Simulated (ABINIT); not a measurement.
# Excitons of Cu2O (Cuprite) on ever denser meshes, part 3 of 3

Aim: the absorption spectrum of Cu2O (Cuprite) with electron-hole interaction, and what each part of the kernel does.

ABINIT 10.8.3; LDA and many-body steps on it, plane waves. Known limits of the many-body steps: not at the basis limit; d shell near the gap, gap tends to lie low; coarse k mesh; bindings not settled in the k mesh.

So far. Step 12 (k mesh (10×10×10)): The lowest state lies at 1.275 eV, 0.086 eV under the direct gap. Step 13 (Triplet (no exchange term)): The lowest triplet lies at 1.129 eV; without spin-orbit coupling triplets are dark, so no spectrum is read.

The database entry behind the starting cell differs from later determinations by our own check (0.1 to 0.3 % short, probably kX units), so it need not match the best structure at ambient conditions.

### Step 14. First band above the last

Level of this step: Bethe-Salpeter equation on LDA with a scissors shift, plane waves, norm-conserving pseudopotentials (ABINIT).

run.abi

```
acell 3*1.0 Angstrom
rprim 
  4.260000000000 0.000000000000 0.000000000000
  0.000000000000 4.260000000000 0.000000000000
  0.000000000000 0.000000000000 4.260000000000
ntypat 2
znucl 29 8
natom 6
typat 1 1 1 1 2 2
xred 
  0.250000000000 0.250000000000 0.250000000000
  0.250000000000 0.750000000000 0.750000000000
  0.750000000000 0.750000000000 0.250000000000
  0.750000000000 0.250000000000 0.750000000000
  0.000000000000 0.000000000000 0.000000000000
  0.500000000000 0.500000000000 0.500000000000
pp_dirpath "pseudos"
pseudos "Cu.upf, O.upf"
ecut 38
ngkpt 4 4 4
nshiftk 1
shiftk 0 0 0
kptopt 1
chksymbreak 0
istwfk *1
occopt 1
irdwfk 1
optdriver 99
bs_calctype 1
mbpt_sciss 0.853 eV
bs_loband 47
nband 46
bs_exchange_term 1
bs_coulomb_term 11
bs_coupling 0
bs_algorithm 1
bs_freq_mesh 0 4 0.05 eV
zcut 0.15 eV
ecuteps 3
ecutwfn 19
inclvkb 2
irdscr 1
indata_prefix "in"
outdata_prefix "out"
tmpdata_prefix "tmp"
```

On the command line:

```
OMP_NUM_THREADS=1 mpirun -n 4 abinit run.abi > log
```

Numbers of over 12 decimals in the logs are rounded to 6 here.

What it wrote:

```text
.Version 10.8.3 of ABINIT. v10.8.2 released Aug 2026.

 Symmetries : space group Pn -3 m (#224); Bravais cP (primitive cubic)
================================================================================
 Values of the parameters that define the memory need of the present run
     intxc =       0    ionmov =       0      iscf =       7    lmnmax =       6
     lnmax =       6     mgfft =      32  mpssoang =       3    mqgrid =    3001
     natom =       6  nloc_mem =       1    nspden =       1   nspinor =       1
    nsppol =       1      nsym =      48    n1xccc =    2501    ntypat =       2
    occopt =       1   xclevel =       1
-    mband =          46        mffmem =           1         mkmem =           3
       mpw =        2103          nfft =       32768          nkpt =          10
================================================================================
  Rough estimation (10% accuracy) of disk space for files :
================================================================================

--------------------------------------------------------------------------------
------------- Echo of variables that govern the present computation ------------
--------------------------------------------------------------------------------
 -outvars: echo values of preprocessed input variables --------
            acell      1.8897261259E+00  1.8897261259E+00  1.8897261259E+00 Bohr

     bs_algorithm           1
     bs_freq_mesh      0.00000000E+00  1.46997289E-01  1.83746611E-03 Hartree
        bs_loband          47
      chksymbreak           0
             ecut      1.90000000E+01 Hartree
          ecuteps      3.00000000E+00 Hartree
          ecutwfn      1.90000000E+01 Hartree
-          fftalg         312
           irdscr           1
[...]
Together with 48 symmetry operations and time-reversal symmetry
 yields    64 points in the full Brillouin Zone.

 vcoul_init : cutoff-mode = AUXILIARY_FUNCTION
 q-points for optical limit:   1
     1)      0.000010    0.000020    0.000030
 setmesh: FFT mesh size selected  =    24x   24x   24
          total number of points  =        13824

 ==== Fundamental parameters for the solution of the Bethe-Salpeter equation: ====
 Algorithm: Direct diagonalization.
 Dimension of the v, W matrices,  npweps  = 123
 Cutoff for the wavefunctions,    npwwfn  = 2103
 Number of k-points in the IBZ,   nkibz   = 10
 Highest empty band included,     nband   = 46
 === Spin UP ===
 Number of resonant transitions          0
 Lowest occupied state                   47
 Highest occupied state                  44
 Lowest unoccupied state                 45
 Highest unoccupied state                46
 Minimum frequency [eV]           Emin    =   0.00
 Maximum frequency [eV]           Emax    =   4.00
 Frequency step [eV]              dE      =   0.05
 Lorentzian broadening [eV]       eta     =   0.15
 RPA L0 with KS energies and KS wavefunctions
 Scissors operator energy [eV] =          0.85
 Local fields effects (v term) included
 Excitonic effects (W term) included
 Full W_GG' included
 W is read from an external SCR file
 Resonant-only calculation (Hermitian case)

 Calculating epsilon_Macro(q-->0,w), along the following directions:
 q = (  1.281234  0.000000  0.000000) [r.l.u.]
 q = (  0.000000  1.281234  0.000000) [r.l.u.]
 q = (  0.000000  0.000000  1.281234) [r.l.u.]
 q = (  1.281234  0.000000  0.000000) [r.l.u.]
 q = (  0.000000  1.281234  0.000000) [r.l.u.]
 q = (  0.000000  0.000000  1.281234) [r.l.u.]
 Number of electrons calculated from density =   87.2543; Expected =   88.0000
 average of density, n =  0.167248
 r_s =    1.1259
 omega_plasma =   39.4490 [eV]

. Writing resonant excitonic Hamiltonian on file out_BSR; file size=   0.00 [Gb].

--- !ERROR
message: |
    Wrong number of transitions: my_hsize= 0

--- !ERROR
message: |
    Wrong number of transitions: my_hsize= 0

--- from the log ---
Wrong number of transitions: my_hsize= 0
```

Run time: 1.9 s. Hardware: 4 MPI ranks of Arm Neoverse V2, shared host; peak memory 0.14 GiB.

The run stopped with an error after 1.9 s.

The program's words: Wrong number of transitions: my_hsize= 0

The fault put into this input: a window without a filled band.

### Step 15. The runs together

Times are wall times on 4 MPI ranks of Arm Neoverse V2, shared host, good to a factor of about two.

```
                       run      mesh  transitions  broadening (eV)  direct gap (eV)  lowest state (eV)  binding (eV)  mesh cell's term (eV)  tallest peak (eV)  height     time
                  excitons     4×4×4         2688              0.1            1.361              1.166         0.195                  0.210               1.85    20.9  3.6 min
           model screening     4×4×4          192              0.1            1.361              1.173         0.188                  0.210               3.30    5.38    4.5 s
            k mesh (6×6×6)     6×6×6          648              0.1            1.361              1.226         0.135                  0.140               3.40    4.78     16 s
            k mesh (8×8×8)     8×8×8         1536              0.1            1.361              1.256         0.105                  0.105               3.70    4.32     73 s
         k mesh (10×10×10)  10×10×10         3000              0.1            1.361              1.275         0.086                  0.084               3.65    4.10  4.9 min
triplet (no exchange term)     4×4×4         2688              0.1            1.361              1.129         0.232                  0.210                  -       -  3.5 min
```

### Step 16. What came out

| Item | Value |
| --- | --- |
| excitons | lowest state 1.166 eV (not settled in the k mesh) |
| model screening | lowest state 1.173 eV (not settled in the k mesh) |
| k mesh (6×6×6) | lowest state 1.226 eV (not settled in the k mesh) |
| k mesh (8×8×8) | lowest state 1.256 eV (not settled in the k mesh) |
| k mesh (10×10×10) | lowest state 1.275 eV (not settled in the k mesh) |
| triplet (no exchange term) | lowest state 1.129 eV (not settled in the k mesh) |

On the 4×4×4 mesh the lowest exciton lies at 1.166 eV, 0.195 eV below the direct gap; one cell of the mesh carries a screened Coulomb term of 0.21 eV, so this binding is not shown settled. That state is dark or weak; the first strong one lies at 1.838 eV. Bindings below are those of the lowest state. Between the two densest meshes the binding falls by 0.90 of the fall in the mesh cell's term (the screened Coulomb energy of a charge repeated on the supercell that the mesh stands for). The binding is still 1.0 times that term, so the mesh does not resolve the exciton and no limit can be drawn. Model screening, against «excitons (4×4×4)»: the lowest state moves by +0.006 eV (keys changed: bs_loband, nband, bs_coulomb_term, irdscr, mdf_epsinf and irdden). k mesh (6×6×6), against «model screening (4×4×4)»: the lowest state moves by +0.053 eV (keys changed: ngkpt). k mesh (8×8×8), against «k mesh (6×6×6)»: the lowest state moves by +0.030 eV (keys changed: ngkpt). k mesh (10×10×10), against «k mesh (8×8×8)»: the lowest state moves by +0.019 eV (keys changed: ngkpt). Triplet (no exchange term), against «excitons (4×4×4)»: the lowest state moves by −0.037 eV (keys changed: bs_exchange_term). Triplets are dark. A rigid shift treats all transitions alike. In the G0W0 table the openings from the upper filled bands to the empty bands at the same k run from +0.30 to +0.85 eV (median +0.30), where the shift is +0.85 eV, so peaks stand off by such differences. Lines within a few meV of each other can be one level split by numerical noise, or distinct levels. Screening is static and electronic alone, and only transitions inside the band window count. A d shell, filled or nearly so, lies near the gap. One-shot GW converges very slowly in bands there, not always from below, and on a semilocal start the gap tends to come out low; starts rich in exact exchange can overshoot instead.

[Paths, hosts, dates, memory and timing lines, banners, echoed tables and standing remarks are left out of the program output.]

[Logs are printed without paths, hosts, clocks, repeated set-up lines and the standing remarks that a program may print on its own settings, such as how far it seeks lower states.]

[Runs of the session that timed out or met a known fault of the program may be left out.]

[Hosts, paths, dates, database ids (printed as entryN), source tags and the programs' standing remarks are cut or masked in the printed files.]

[G0W0 gaps are taken among the corrected bands and points alone; a level outside them can change the order at an edge.]

[Where the unnamed code stands beside ABINIT at settings called matched, ABINIT's density can come from a denser mesh and the files from another edition; pairs whose starting gaps differed by over 0.03 eV were left out, so agreement reads better than it is.]
